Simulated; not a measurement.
# Self-trapping of an added hole in LaBr3 (P6_3/m)

Question: is an added hole in LaBr3 (P6_3/m) a free carrier or a small polaron? The trial puts it on a pair of Br atoms pulled together. The model is a cell of 48 host atoms; several levels of theory are compared, with their cost.

Main program and level: unnamed code; plane-wave PAW DFT, PBE0 form with 0.215 exact exchange; relaxation of all atoms of a supercell at fixed charge in a uniform background; PAW set soft_1.

In doubt: the hybrid run may have settled on a false gap or state (step 2), so the values of those runs are not to be relied on; a hybrid run on one k-point, which bears on gaps, levels and energies.

## Step 1: Set-up

The cell holds 48 atoms: 12 La and 36 Br. Cell: a = 13.725 Å, b = 13.725 Å, c = 8.902 Å, α = 90.0°, β = 90.0°, γ = 120.0°. It derives from LaBr3 (space group P6_3/m). Nearest the centre at fractional (0.500, 0.500, 0.250): Br23 at 1.41 Å, Br20 at 1.41 Å, La3 at 2.54 Å, La5 at 2.54 Å, Br8 at 3.14 Å, Br14 at 3.14 Å, Br44 at 3.61 Å, Br47 at 3.61 Å. The cell carries charge +1.

Known beforehand: the electronic dielectric constant, (4.50, 4.50, 4.95), and the static one, (8.78, 8.78, 11.43), computed on the host (DFPT, PBEsol).

The cell's shortest repeat is 8.9 Å.

The centre named in tables marks the trial (a pair of Br atoms pulled together), and distances without another origin count from it. The distances above are those of the displaced start.

## Step 2: Relaxation with the hole, PBE0 (α = 0.215)

A share of exact exchange removes much of the self-interaction that would spread the carrier over the cell. Its share α is set to 1/ε∞ of the host. A carrier doesn't trap itself from the perfect lattice, where equivalent sites compete, so the atoms around the trial site start displaced and the spin starts there. The total moment is locked to that of one carrier.

The input, qp1_M1_trap.hrelax/input.yaml:

```yaml
crystal:
  lattice:
    - [11.88624184, 6.86252498, 0.0]
    - [-11.88624189, 6.8625249, 0.0]
    - [0.0, 0.0, 8.90244056]
  atoms:
    - { symbol: La, position: [0.0, 0.333333, 0.375] }
    - { symbol: La, position: [0.333333, 0.0, 0.375] }
    - { symbol: La, position: [0.666667, 0.666667, 0.375] }
    - { symbol: La, position: [0.0, 0.666667, 0.125] }
    - { symbol: La, position: [0.333333, 0.333333, 0.125] }
    - { symbol: La, position: [0.666667, 0.0, 0.125] }
    - { symbol: Br, position: [0.104732, 0.595307, 0.375] }
    - { symbol: Br, position: [0.438066, 0.261974, 0.375] }
    - { symbol: Br, position: [0.771399, 0.928641, 0.375] }
    - { symbol: Br, position: [0.176092, 0.438066, 0.125] }
    - { symbol: Br, position: [0.509425, 0.104732, 0.125] }
    - { symbol: Br, position: [0.842759, 0.771399, 0.125] }
    - { symbol: Br, position: [0.228601, 0.071359, 0.125] }
    - { symbol: Br, position: [0.561934, 0.738026, 0.125] }
    - { symbol: Br, position: [0.895268, 0.404693, 0.125] }
    - { symbol: Br, position: [0.157241, 0.228601, 0.375] }
    - { symbol: Br, position: [0.490575, 0.895268, 0.375] }
    - { symbol: Br, position: [0.823908, 0.561934, 0.375] }
    - { symbol: Br, position: [0.071359, 0.842759, 0.375] }
    - { symbol: Br, position: [0.423994, 0.50761, 0.349726], spin: 0.5 }
    - { symbol: Br, position: [0.738026, 0.176092, 0.375] }
    - { symbol: Br, position: [0.261974, 0.823908, 0.125] }
    - { symbol: Br, position: [0.576006, 0.49239, 0.150274], spin: 0.5 }
    - { symbol: Br, position: [0.928641, 0.157241, 0.125] }
    - { symbol: La, position: [0.0, 0.333333, 0.875] }
    - { symbol: La, position: [0.333333, 0.0, 0.875] }
    - { symbol: La, position: [0.666667, 0.666667, 0.875] }
    - { symbol: La, position: [0.0, 0.666667, 0.625] }
    - { symbol: La, position: [0.333333, 0.333333, 0.625] }
    - { symbol: La, position: [0.666667, 0.0, 0.625] }
    - { symbol: Br, position: [0.104732, 0.595307, 0.875] }
    - { symbol: Br, position: [0.438066, 0.261974, 0.875] }
    - { symbol: Br, position: [0.771399, 0.928641, 0.875] }
    - { symbol: Br, position: [0.176092, 0.438066, 0.625] }
    - { symbol: Br, position: [0.509425, 0.104732, 0.625] }
    - { symbol: Br, position: [0.842759, 0.771399, 0.625] }
    - { symbol: Br, position: [0.228601, 0.071359, 0.625] }
    - { symbol: Br, position: [0.561934, 0.738026, 0.625] }
    - { symbol: Br, position: [0.895268, 0.404693, 0.625] }
    - { symbol: Br, position: [0.157241, 0.228601, 0.875] }
    - { symbol: Br, position: [0.490575, 0.895268, 0.875] }
    - { symbol: Br, position: [0.823908, 0.561934, 0.875] }
    - { symbol: Br, position: [0.071359, 0.842759, 0.875] }
    - { symbol: Br, position: [0.404693, 0.509425, 0.875] }
    - { symbol: Br, position: [0.738026, 0.176092, 0.875] }
    - { symbol: Br, position: [0.261974, 0.823908, 0.625] }
    - { symbol: Br, position: [0.595307, 0.490575, 0.625] }
    - { symbol: Br, position: [0.928641, 0.157241, 0.625] }
  host:
    repeats: [1, 1, 2]
    atoms:
      - { symbol: La, position: [0.0, 0.333333, 0.75] }
      - { symbol: La, position: [0.333333, 0.0, 0.75] }
      # ... 22 more atoms of the perfect host
total_charge: 1
basis:
  ecutwfc: 420
  xc_grid: 2
hamiltonian:
  xc: { preset: pbe0, exx: 0.215 }
  pseudopotentials: { kind: paw, paw: { folder: soft_1 } }
kpoints:
  mp_grid: { grid: [1, 1, 1] }
magnetization:
  spin_polarized: true
  initial_magnetization: 1
  spin_locking: { lock_magnetization: hard }
scf:
  occupations: { method: fixed }
  max_iter: 60
output:
  forces: true
  charged_corrections:
    epsilon: [4.5, 4.5, 4.95]
    static_epsilon: [8.78, 8.78, 11.43]
    defect_position: [0.5, 0.5, 0.25]
relax:
  f_tol: 0.03
  max_steps: 45
  random_displacement: { amplitude: 0.02, seed: 1069 }
checkpoint:
  write: "../qp1_M1_trap.hrelax.run"
  compress: false
  write_wavefunctions: true
  write_every: 100000
```

Started as:

```sh
> dft run input.yaml --threads 8 --pin off --max-ram 17899MiB --backend cpu --events-out ev --progress --plain --runs-dir out
```

Numbers of over 12 decimals in the logs are rounded to 6 here.

Log:

```text
[... repeated set-up lines and file paths are left out, and long positions are rounded to six places ...]
Engine: dft, aarch64-unknown-linux-gnu
Pseudopotentials: kind: paw
Pseudopotential: La, paw, valence charge 11, recommended cutoff 420 eV (normal), soft_1/La.paw
Pseudopotential: Br, paw, valence charge 7, recommended cutoff 420 eV (normal), soft_1/Br.paw
Functional definition: unnamed
  parameter a_1 = 0.215
  exchange = (1 - a_1)*pbe_x + a_1*exact_x
  correlation = pbe_c
davidson cushion auto → on  (no smearing: the cushion is to keep the highest requested band from converging to the state above it; pin scf.eigensolver.cushion to override)
Crystal: 48 atoms, lattice volume = 1452.338 Å³
Basis set: ecut = 420 eV, 28373 PW (Γ), exchange–correlation on 192×192×120 points (8 copies of the dense FFT grid, shifted against one another)
Bands: 240, of which v1, the nominal top of the filled ones, is band 192 counted from 1 (191 counted from 0)
Symmetry: 1 space group operations
k-points: 1
Non-local potential: La, projectors of the file, l = 0: 3, l = 1: 2, l = 2: 2, l = 3: 3
Non-local potential: Br, projectors of the file, l = 0: 2, l = 1: 2, l = 2: 2
PAW form: soft (Blöchl's): semilocal exchange-correlation on the pseudo side does not see the compensation charge
PAW frozen core: La, regenerated for the run's functional, and the local potential with it (the file was generated under x = pbe(κ = 0.804, μ = 0.219515), c = pbe(β = 0.066725))
PAW frozen core: Br, regenerated for the run's functional, and the local potential with it (the file was generated under x = pbe(κ = 0.804, μ = 0.219515), c = pbe(β = 0.066725))
PAW one-centre angular grid: La, 590 points (default); XC on 64 Gauss nodes
PAW one-centre angular grid: Br, 110 points (default); XC on 64 Gauss nodes
Initial density: superposition of atomic densities (chi_scale 0.1, normalization cell, long waves kept (reshape's long-wave potential 0.06 eV rms))
Starting moments: Σ|m| = 1 μB on 2 of 48 sites
Initial wavefunctions: pseudopotential atomic-orbital guess
Functional: x = pbe(κ = 0.804, μ = 0.219515), c = pbe(β = 0.066725), warm-up for x = 0.785 pbe(κ = 0.804, μ = 0.219515) + 0.215 exact, c = pbe(β = 0.066725)
SCF iter   1: F=—  HF=-175343.961075 eV  |F-HF|=—  |Δ(HF+E_count)|=         —  Δρ=9.67e-2 (↑9.67e-2 ↓9.32e-2)  dr2=1.10e3  dr2_m=1.69e-1  M=1.000 μB ∫|m|=1.295 μB  β_m=0.30  ethr=1.00e-1  ⟨swp⟩=3.0  Hψ=1435  notcnv=0
preconditioner: auto → none  [insulator: Δε(μ)=0.004 eV  Ē_g=7.233 eV  n_scr=258 (ndim 8)  ℏωp=18.5 eV  f_vac=0.055]
SCF iter   2: F=—  HF=-175418.544204 eV  |F-HF|=—  |Δ(HF+E_count)|=    7.46e1  Δρ=4.62e-2 (↑4.62e-2 ↓4.56e-2)  dr2=2.63e2  dr2_m=9.35e-2  M=1.000 μB ∫|m|=1.208 μB  β_m=0.25  ethr=1.00e-1  ⟨swp⟩=7.0  Hψ=1780  notcnv=0
SCF iter   3: F=—  HF=-175338.417893 eV  |F-HF|=—  |Δ(HF+E_count)|=    8.01e1  Δρ=3.10e-2 (↑3.10e-2 ↓3.03e-2)  dr2=9.84e1  dr2_m=4.47e-2  M=1.000 μB ∫|m|=1.109 μB  β_m=0.37  ethr=6.87e-2  ⟨swp⟩=5.0  Hψ=1142  notcnv=0
SCF iter   4: F=—  HF=-175310.433247 eV  |F-HF|=—  |Δ(HF+E_count)|=    2.80e1  Δρ=2.06e-2 (↑2.06e-2 ↓2.01e-2)  dr2=3.69e1  dr2_m=2.29e-2  M=1.000 μB ∫|m|=1.166 μB  β_m=0.68  ethr=2.57e-2  ⟨swp⟩=6.0  Hψ=1266  notcnv=0  defer=51
SCF iter   5: F=—  HF=-175308.290730 eV  |F-HF|=—  |Δ(HF+E_count)|=    2.14e0  Δρ=1.70e-2 (↑1.63e-2 ↓1.70e-2)  dr2=3.31e1  dr2_m=1.00e-1  M=1.000 μB ∫|m|=1.189 μB  β_m=0.52  ethr=9.63e-3  ⟨swp⟩=6.0  Hψ=1240  notcnv=0  defer=38
SCF iter   6: F=—  HF=-175301.134252 eV  |F-HF|=—  |Δ(HF+E_count)|=    7.16e0  Δρ=1.07e-2 (↑9.96e-3 ↓1.07e-2)  dr2=1.07e1  dr2_m=6.12e-2  M=1.000 μB ∫|m|=1.158 μB  β_m=0.53  ethr=8.63e-3  ⟨swp⟩=15.5  Hψ=1671  notcnv=0
SCF iter   7: F=—  HF=-175299.460556 eV  |F-HF|=—  |Δ(HF+E_count)|=    1.67e0  Δρ=6.23e-3 (↑5.98e-3 ↓6.23e-3)  dr2=3.38e0  dr2_m=2.73e-2  M=1.000 μB ∫|m|=1.144 μB  β_m=0.55  ethr=2.80e-3  ⟨swp⟩=8.0  Hψ=1467  notcnv=0  defer=2
SCF iter   8: F=—  HF=-175299.201808 eV  |F-HF|=—  |Δ(HF+E_count)|=   2.59e-1  Δρ=5.19e-3 (↑3.61e-3 ↓5.19e-3)  dr2=2.27e0  dr2_m=3.93e-2  M=1.000 μB ∫|m|=1.099 μB  β_m=0.44  ethr=8.83e-4  ⟨swp⟩=4.0  Hψ=1371  notcnv=0  defer=96
SCF iter   9: F=—  HF=-175299.064798 eV  |F-HF|=—  |Δ(HF+E_count)|=   1.37e-1  Δρ=3.61e-3 (↑3.22e-3 ↓3.61e-3)  dr2=1.06e0  dr2_m=1.58e-2  M=1.000 μB ∫|m|=1.128 μB  β_m=0.41  ethr=5.92e-4  ⟨swp⟩=17.5  Hψ=1855  notcnv=4  defer=2
SCF iter  10: F=—  HF=-175298.785526 eV  |F-HF|=—  |Δ(HF+E_count)|=   2.79e-1  Δρ=2.10e-3 (↑4.80e-4 ↓2.10e-3)  dr2=3.02e-1  dr2_m=1.26e-2  M=1.000 μB ∫|m|=1.090 μB  β_m=0.37  ethr=2.76e-4  ⟨swp⟩=4.5  Hψ=1438  notcnv=0  defer=48
SCF iter  11: F=—  HF=-175298.791358 eV  |F-HF|=—  |Δ(HF+E_count)|=   5.83e-3  Δρ=1.70e-3 (↑3.99e-4 ↓1.70e-3)  dr2=1.97e-1  dr2_m=8.57e-3  M=1.000 μB ∫|m|=1.118 μB  β_m=0.33  ethr=7.89e-5  ⟨swp⟩=9.0  Hψ=1456  notcnv=0  defer=29
SCF iter  12: F=—  HF=-175298.777748 eV  |F-HF|=—  |Δ(HF+E_count)|=   1.36e-2  Δρ=6.26e-4 (↑2.47e-4 ↓6.26e-4)  dr2=2.35e-2  dr2_m=1.08e-3  M=1.000 μB ∫|m|=1.110 μB  β_m=0.38  ethr=5.15e-5  ⟨swp⟩=7.0  Hψ=1191  notcnv=0  defer=3
SCF iter  13: F=—  HF=-175298.776958 eV  |F-HF|=—  |Δ(HF+E_count)|=   7.90e-4  Δρ=5.11e-4 (↑1.39e-4 ↓5.11e-4)  dr2=1.65e-2  dr2_m=8.12e-4  M=1.000 μB ∫|m|=1.111 μB  β_m=0.43  ethr=6.14e-6  ⟨swp⟩=7.5  Hψ=1296  notcnv=0  defer=36
iter 14 solved again at ethr=9.64e-8 eV; its pass at ethr=4.32e-6 eV (dr2=3.69e-4 eV) is discarded
SCF iter  14: F=—  HF=-175298.776660 eV  |F-HF|=—  |Δ(HF+E_count)|=   2.98e-4  Δρ=7.58e-5 (↑7.58e-5 ↓7.37e-5)  dr2=6.36e-4  dr2_m=3.10e-5  M=1.000 μB ∫|m|=1.113 μB  β_m=0.37  ethr=9.64e-8  ⟨swp⟩=6.5  Hψ=3149  notcnv=0
eigensolver tolerance schedule calibrated: the retry pair's looser diagonalisation under-reported the residual by θ = 0.42 (0.25/decade); [...]
SCF iter  15: F=—  HF=-175298.776567 eV  |F-HF|=—  |Δ(HF+E_count)|=   9.21e-5  Δρ=4.61e-5 (↑4.61e-5 ↓4.27e-5)  dr2=1.32e-4  dr2_m=1.54e-5  M=1.000 μB ∫|m|=1.114 μB  β_m=0.40  ethr=2.58e-8  ⟨swp⟩=6.0  Hψ=1863  notcnv=0
SCF iter  16: F=—  HF=-175298.776561 eV  |F-HF|=—  |Δ(HF+E_count)|=   6.42e-6  Δρ=2.86e-5 (↑2.61e-5 ↓2.86e-5)  dr2=3.46e-5  dr2_m=7.51e-6  M=1.000 μB ∫|m|=1.115 μB  β_m=0.39  ethr=5.34e-9  ⟨swp⟩=6.0  Hψ=1977  notcnv=0
SCF iter  17: F=—  HF=-175298.776568 eV  |F-HF|=—  |Δ(HF+E_count)|=   6.69e-6  Δρ=1.83e-5 (↑1.42e-5 ↓1.83e-5)  dr2=2.20e-5  dr2_m=2.48e-6  M=1.000 μB ∫|m|=1.115 μB  β_m=0.33  ethr=1.40e-9  ⟨swp⟩=5.0  Hψ=1896  notcnv=0
SCF iter  18: F=—  HF=-175298.776568 eV  |F-HF|=—  |Δ(HF+E_count)|=   4.55e-8  Δρ=9.42e-6 (↑9.42e-6 ↓8.44e-6)  dr2=3.16e-6  dr2_m=6.54e-7  M=1.000 μB ∫|m|=1.116 μB  β_m=0.31  ethr=8.91e-10  ⟨swp⟩=6.0  Hψ=1919  notcnv=0
[...]
SCF iter   6: F=—  HF=-175394.542819 eV  |F-HF|=—  |Δ(HF+E_count)|=   3.86e-6  Δρ=7.44e-6 (↑6.29e-6 ↓7.44e-6)  dr2=2.59e-6  dr2_m=1.95e-7  M=1.000 μB ∫|m|=1.218 μB  β_m=0.61  ethr=4.03e-9  ⟨swp⟩=4.0  Hψ=1427  notcnv=0  defer=96
SCF iter   7: F=-175394.542819 eV  HF=-175394.542819 eV  |F-HF|=6.87e-7  |Δ(HF+E_count)|=   2.91e-7  Δρ=3.16e-6 (↑2.59e-6 ↓3.16e-6)  dr2=9.30e-7  dr2_m=5.58e-8  M=1.000 μB ∫|m|=1.218 μB  ethr=5.89e-10  ⟨swp⟩=10.5  Hψ=1927  notcnv=0
SCF 28 stopped early in 7 iterations: F = -175394.542819 eV  dr2 = 9.30e-7
  Residual-converged pass: ⟨swp⟩=3.0  Hψ=1075  notcnv=0  max |occ|·‖R‖ = 5.7e-6 eV (tolerance 6.7e-6 eV)  dr2=9.43e-7  dr2_m=5.61e-8  dr2_onsite=1.15e-8  max |Δocc| = 0.0e0
hybrid outer 1: dexx = +4.807e-2 eV, tail = 2.30e-5 eV
SCF iter   1: F=—  HF=-175394.542866 eV  |F-HF|=—  |Δ(HF+E_count)|=         —  Δρ=3.13e-6 (↑2.79e-6 ↓3.13e-6)  dr2=5.71e-7  dr2_m=1.94e-8  M=1.000 μB ∫|m|=1.218 μB  β_m=0.30  ethr=3.00e-8  ⟨swp⟩=5.0  Hψ=1265  notcnv=0
SCF iter   2: F=—  HF=-175394.542867 eV  |F-HF|=—  |Δ(HF+E_count)|=   8.51e-7  Δρ=2.82e-6 (↑2.13e-6 ↓2.82e-6)  dr2=2.77e-7  dr2_m=2.44e-8  M=1.000 μB ∫|m|=1.218 μB  β_m=0.47  ethr=1.29e-10  ⟨swp⟩=5.0  Hψ=1980  notcnv=0  defer=96
SCF iter   3: F=—  HF=-175394.542867 eV  |F-HF|=—  |Δ(HF+E_count)|=   1.29e-7  Δρ=1.78e-6 (↑1.21e-6 ↓1.78e-6)  dr2=6.55e-8  dr2_m=1.43e-8  M=1.000 μB ∫|m|=1.218 μB  β_m=0.59  ethr=5.63e-11  ⟨swp⟩=13.5  Hψ=1854  notcnv=0  defer=2
SCF iter   4: F=—  HF=-175394.542867 eV  |F-HF|=—  |Δ(HF+E_count)|=   6.72e-8  Δρ=1.10e-6 (↑5.83e-7 ↓1.10e-6)  dr2=4.26e-8  dr2_m=6.88e-9  M=1.000 μB ∫|m|=1.218 μB  β_m=0.80  ethr=1.05e-11  ⟨swp⟩=10.0  Hψ=1831  notcnv=0  defer=48
SCF iter   5: F=-175394.542867 eV  HF=-175394.542867 eV  |F-HF|=1.02e-8  |Δ(HF+E_count)|=   6.98e-8  Δρ=5.30e-7 (↑2.81e-7 ↓5.30e-7)  dr2=2.63e-8  dr2_m=1.49e-9  M=1.000 μB ∫|m|=1.218 μB  ethr=5.22e-12  ⟨swp⟩=5.0  Hψ=1837  notcnv=0  defer=96
SCF 29 converged in 5 iterations: F = -175394.542867 eV  dr2 = 2.63e-8
  Residual-converged pass: ⟨swp⟩=1.5  Hψ=577  notcnv=0  max |occ|·‖R‖ = 4.3e-6 eV (tolerance 4.3e-6 eV)  dr2=2.63e-8  dr2_m=1.49e-9  dr2_onsite=3.20e-10  max |Δocc| = 0.0e0
hybrid outer 2: dexx = +1.462e-6 eV, tail = 5.98e-8 eV, Δε = 1.12e-4 eV (about 8.75e-6 eV left of the loop's levels), ΔF = 1.48e-3 eV/Å (tail 2.90e-3)
the filled states extend beyond the cell (their overlap across the Brillouin zone is 0.001, against 0 in a metal and nearly 1 for localised states). With one k-point a hybrid's gap, moments and forces can then be wrong. [...]
this state was not tested for a lower state beside it, because the functional holds exact exchange (a hybrid, or Hartree-Fock), whose exchange loop this test does not read (fock_operator); [...]
relax step  10: F+E_penalty+E_count = -175394.54286687 eV  Δ(F+E_penalty+E_count) = -8.109e-4 eV  max|allowed force component| = 1.660e-2 eV/Å  Δτ_max = 0.0138 Å  (12 SCF iters, accepted)
hybrid SCF converged: 2 outer / 12 inner (+0 warm-up), last move |dexx| = 1.46e-6 eV, tail = 5.98e-8 eV
Magnetization: 1.0000 μB (192.0000 up, 191.0000 down)
Absolute magnetization: 1.2020 μB (∫|ρ↑−ρ↓|, with the PAW one-centre terms)
Spin contamination: 0.0009 ħ² per cell (⟨S²⟩ above its minimum at these occupations)
Per-site moments (μB) at R_I (Å): [(-0.00174961, 1.263188), (-0.00149313, 1.264346), (-0.00182332, 1.263648), [... 45 left out ...]
Free energy (F): -175394.542867 eV
Harris-Foulkes:  -175394.542867 eV  (|F-HF|=1.02e-8)
Internal energy: -175394.542867 eV  (E = F + TS)
E sigma→0 (E₀):  -175394.542867 eV
Fermi energy:    3.913204 (↑ 3.897542, ↓ 3.913204) eV
--- Per-component energies (eV) ---
  E_band       = -1881.514098
  E_kinetic    = 6951.759532
  E_local      = -12952.462965  (includes V_loc(G=0)·N_el)
  E_nonlocal   = 2879.121583
  E_hartree    = 4263.975717
  E_xc         = -7057.299304
  E_vxc        = -4568.489100  (∫ρ·V_xc dr)
  E_exx        = -771.824315  (= α·E_x^exact, valence–valence)
  E_paw        = -149355.006293  (= ΣΔE_a)
  E_vpaw       = -1175.746181  (= ΣTr[D̂ρ^β])
  E_aug_tail   = -0.000054  (compensation charges beyond the density's cutoff)
  E_ewald      = -19340.322328
  E_core_change = -12.484441  (= ΣΔE_core)
  E_smearing   = -0.000000  (= −TS)
  E_closure    = 0.000000  (closes the sum)
  E_deformation_potential = 12.568743  (in the stress; not in F)
  Σ components = -175394.542867   (vs F -175394.542867, Δ=0.00e0)
--- Forces (eV/Å), atoms counted from 1 ---
  atom   1  La    -0.00418991     0.01445652     0.00493027
  atom   2  La    -0.00957754     0.00595642     0.00097149
  atom   3  La     0.00318373     0.00333938     0.00504580
  [... 1 atom left out ...]
  atom   5  La    -0.00250915    -0.00319647    -0.00343084
  [... 2 atoms left out ...]
  atom   8  Br     0.00491281    -0.00522508     0.00074783
  [... 5 atoms left out ...]
  atom  14  Br    -0.00585860     0.00532854    -0.00163387
  [... 5 atoms left out ...]
  atom  20  Br    -0.00128598     0.01514332    -0.00293377
  [... 2 atoms left out ...]
  atom  23  Br     0.00152606    -0.01545129     0.00173482
  [... 3 atoms left out ...]
  atom  27  La     0.00582539    -0.00544023    -0.00336218
  [... 1 atom left out ...]
  atom  29  La    -0.00472900     0.00604935     0.00218144
  [... 14 atoms left out ...]
  atom  44  Br    -0.00368151     0.00402000    -0.00530959
  [... 2 atoms left out ...]
  atom  47  Br     0.00325430    -0.00415452     0.00507117
  [... 1 atom left out ...]
  max |Σ_I F_I| component: 3.76e-6 eV/Å
--- Charged-cell corrections in eV (Makov–Payne, q = +1.000 e, ε = [8.780, 8.780, 11.430]) ---
  F (periodic)     = -175394.542867  (uncorrected; the corrections below are reported, never added to it)
  E_corr1          = +0.173930  (monopole, q²α_M/2ε̄L, of the cell on which ε is isotropic)
  F Makov-Payne    = -175394.368937  (F + E_corr1; no measured alignment; for a localised charge, not one spread in a band: unchecked)
  no potential alignment in this run, which stands beside a crystal: run the host's input off dft write-host-input, and read the two finished runs by dft place-levels (neither reads a slab, a wire or a sheet, whose cell leaves a vacuum)
--- Band table (eV) ---
  k-point 0 ↑: bands = ["-29.5368", "-29.5341", "-29.5294", "-29.5273", [... 210 left out ...] "9.9462", "9.9463", "9.9496", "9.9497"]
  k-point 0 ↓: bands = ["-29.5374", "-29.5347", "-29.5300", "-29.5278", [... 210 left out ...] "9.9454", "9.9455", "9.9489", "9.9490"]
  guard bands above this table: 22 of the run's 240 bands. The solve was not asked for them (output.publish_guard_bands: true or output.eigenvalues: true publishes all)
--- Relaxed structure (10 steps of the walk, 8 accepted, 0 SCFs on fresh bases) ---
  F+E_penalty+E_count = -175394.54286687 eV   max|allowed force component| = 1.660e-2 eV/Å
  atoms:
    - { symbol: La, position: [0.000381, 0.333562, 0.374940] }
    - { symbol: La, position: [0.333652, 2.8809819640485124e-6, 0.374940] }
    - { symbol: La, position: [0.667594, 0.668014, 0.374908] }
    [... 1 atom left out ...]
    - { symbol: La, position: [0.332639, 0.332143, 0.125052] }
    [... 2 atoms left out ...]
    - { symbol: Br, position: [0.439492, 0.263065, 0.374951] }
    [... 5 atoms left out ...]
    - { symbol: Br, position: [0.560731, 0.737076, 0.125053] }
    [... 5 atoms left out ...]
    - { symbol: Br, position: [0.402776, 0.508112, 0.374995] }
    [... 2 atoms left out ...]
    - { symbol: Br, position: [0.597445, 0.492036, 0.125014] }
    [... 3 atoms left out ...]
    - { symbol: La, position: [0.667671, 0.668106, 0.875006] }
    [... 1 atom left out ...]
    - { symbol: La, position: [0.332530, 0.332038, 0.624975] }
    [... 14 atoms left out ...]
    - { symbol: Br, position: [0.403012, 0.508227, 0.875200] }
    [... 2 atoms left out ...]
    - { symbol: Br, position: [0.597220, 0.491937, 0.624783] }
    [... 1 atom left out ...]
```

Run time: 30 min. Hardware: 8 threads of Arm Neoverse V1, shared host; peak memory 3.9 GiB.

Step by step:

```tsv
step	energy less that of the first step (eV)	largest force component (eV/Å)
1	0.0000	1.4878
2	-0.5982	0.3940
3	-0.5144	0.4125
4	-0.6969	0.0926
5	-0.7023	0.0493
6	-0.7399	0.0572
7	-0.5921	0.5977
8	-0.7457	0.0718
9	-0.7517	0.0452
10	-0.7526	0.0166
```

Relaxation steps 3, 7 were tried and not accepted.

The atoms that moved most (Å, from the sites as typed, ahead of the random displacement):

```tsv
atom	dx	dy	dz	length
Br20	-0.259	-0.143	0.225	0.372
Br23	0.259	0.143	-0.225	0.371
Br42	0.022	-0.037	0.003	0.043
Br34	-0.022	0.037	-0.003	0.043
Br16	0.023	-0.034	0.001	0.041
Br12	-0.023	0.034	-0.001	0.041
Br18	0.023	-0.033	-0.001	0.040
Br10	-0.023	0.033	0.001	0.040
```

The moves above count from the input, in which the atoms at the trial site were already displaced.

The atoms nearest to the centre after the run:

```tsv
atom	distance (Å)
Br20	1.783
Br23	1.785
La5	2.555
La3	2.558
Br8	3.131
Br14	3.132
Br44	3.615
Br47	3.616
```

The sizes of the moments in the atoms' spheres add to about 1.0 μB, shared by more than 30 atoms in effect: the carrier has spread out.

## Step 3: The states that it is compared with

Its energy has a meaning only beside the cell without the carrier and the carrier left in the undistorted cell, under the same functional.

Times on 8 threads of Arm Neoverse V1, shared host:

```tsv
charge	start	kind	largest moment on one atom (μB)	time
0	ideal sites	relaxation	-	4.3 min
+1	the relaxed neutral cell	single point, state in doubt	0.03	6.1 min
```

(Continued in part 2 of 2.)

[Logs are printed without paths, hosts, clocks, repeated set-up lines and the standing remarks that a program may print on its own settings, such as how far it seeks lower states.]

[Hosts, paths, dates, database ids (printed as entryN), source tags and the programs' standing remarks are cut or masked in the printed files.]

[For some hosts the program warned that the k-mesh of the response run may be too coarse for force constants and the static dielectric constant; such warnings are not shown here.]
